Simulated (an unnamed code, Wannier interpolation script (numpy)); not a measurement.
# CoO: Hall response under strain, part 2 of 2

Aim: follow the Hall conductivities of CoO as the cell is strained.

unnamed code; PBE, plane waves, spinors with spin–orbit coupling; Wannier interpolation.

So far. Step 7 (Sums over the zone): On the meshes from coarse to fine the spin Hall component z:xy at 200 K reads -536, -536 and -536 (hbar/e) S/cm. The last step changes it by under 1 %, so at the Fermi energy the sum has settled for this model.

### Step 9. The runs together

```
                 run  Hall conductivity along the spin axis (S/cm)  spin Hall conductivity ((hbar/e) S/cm)  miss along the path near the Fermi energy, r.m.s. (eV)  core-minutes
          unstrained                                          -946                                    -476                                                 0.00533           3.8
 axial strain +0.020                                         -1025                                    -536                                                 0.00535           3.9
volume strain +0.030                                          -948                                    -476                                                 0.00462           4.0
 axial strain -0.040                                          -108                                     -80                                                 0.00543           6.8
volume strain -0.060                                          -784                                    -479                                                 0.00456           4.4
```

The runs together. The anomalous Hall conductivity by shift of the Fermi energy, zero at the neutral filling:

```
shift of the Fermi energy (eV)  unstrained (S/cm)  axial strain +0.020 (S/cm)  volume strain +0.030 (S/cm)  axial strain -0.040 (S/cm)  volume strain -0.060 (S/cm)
                         -1.50                2.9                        21.2                         -4.8                       -62.6                          -13
                         -1.40                 10                         9.5                        -14.4                       -30.6                         -7.4
                         -1.25               -2.4                       -52.2                        -16.8                        -9.7                         -3.9
                         -1.15              -39.2                       -53.3                        -22.4                        17.3                         81.2
                         -1.00               47.7                        49.8                         50.2                        51.2                         44.1
                         -0.90               17.4                           8                         35.2                         5.7                         56.6
                         -0.80              -31.4                       -63.8                        -34.7                         -24                         74.5
                         -0.65                -39                        -126                        -78.2                       -40.5                         42.8
                         -0.55              -18.5                       -89.8                        -44.2                       -10.4                         63.2
                         -0.40                127                       -98.4                         95.8                        72.1                          131
                         -0.30                215                         185                          276                        -172                          130
                         -0.20              -78.3                        -152                         -111                        77.7                         95.1
                         -0.05               -618                        -632                         -607                       -89.1                         -474
                          0.00               -946                       -1025                         -948                        -108                         -784
                          0.05               -954                        -896                         -990                        -198                         -799
                          0.20              -54.3                       -54.9                        -30.1                        -346                        -74.4
                          0.30               20.8                        14.9                         20.4                       -59.7                         30.6
                          0.40               28.1                          19                         29.5                       -29.1                         31.1
                          0.55               37.4                        27.4                         42.6                        13.1                         43.9
                          0.65               43.4                        32.8                         45.4                        20.7                         53.1
                          0.80                 64                        42.5                         68.7                        34.1                         52.5
                          0.90               78.3                        50.2                         76.8                        60.7                         60.4
                          1.00                116                        60.3                          130                         137                         65.9
                          1.15               83.2                          76                         96.2                        51.4                          282
                          1.25               61.8                        29.5                          132                        67.6                          176
                          1.40               38.8                        38.3                         74.3                        99.3                         44.3
                          1.50               -4.5                       -13.5                         19.1                        20.3                         27.5
```

### Step 10. What came out

- Hall conductivity along the spin axis, unstrained: -946 S/cm
- Hall conductivity along the spin axis, axial strain +0.020: -1025 S/cm
- Hall conductivity along the spin axis, volume strain +0.030: -948 S/cm
- Hall conductivity along the spin axis, axial strain -0.040: -108 S/cm
- Hall conductivity along the spin axis, volume strain -0.060: -784 S/cm

In words: The Hall conductivity along the spin axis spans 89 % of its largest size. Atoms moved with the cell and were not relaxed. The net moments of the self-consistent runs, an atom, are 1.49 μB (unstrained), 1.48 μB (axial strain +0.020), 1.49 μB (volume strain +0.030), 1.47 μB (axial strain -0.040) and 1.43 μB (volume strain -0.060). The last mesh step of the sums reaches 39 S/cm, and differences under that aren't resolved. Axial strain changes the main axis by the stated share at fixed volume. Only the intrinsic part is computed; wherever there are carriers, scattering adds side-jump and skew parts of either sign. The typed magnetic state was kept; it was not shown to be the lowest, and a real sample may order otherwise. Without a Hubbard U, semilocal functionals describe the d shells of such compounds poorly.

Wall times in the study that this comes from, which may hold more runs than are used here (PBE, spin-orbit, CoO, 2 atoms, cutoff 1040 eV), all on 2 threads of Arm Neoverse V1, shared host:

| program | run | k-mesh | runs | wall time |
| --- | --- | --- | --- | --- |
| unnamed code | SCF and bands | 8×8×8 | 4 | 28 to 29 s each |
| Wannier interpolation script | sums over meshes up to 84×84×84 | 6×6×6 | 5 | 53 to 64 s each |
| unnamed code | SCF and bands | 9×9×9 | 1 | 32 s |

Each time is that of one step. Some steps read the files of earlier runs, which need not all be listed here.

[Logs and program files are shortened in this print: banners, set-up blocks, solver, clock and traceback lines can be left out without a mark of their own.]

[Logs are printed without paths, hosts, clocks, repeated set-up lines and the standing remarks that a program may print on its own settings, such as how far it seeks lower states.]

[Hosts, paths, dates, database ids (printed as entryN), source tags and the programs' standing remarks are cut or masked in the printed files.]

[Where a cell is said to come from a database of computed structures, the database is the Materials Project.]

[Lattice constants of own cells that a recipe calls measured were typed without a cited source.]
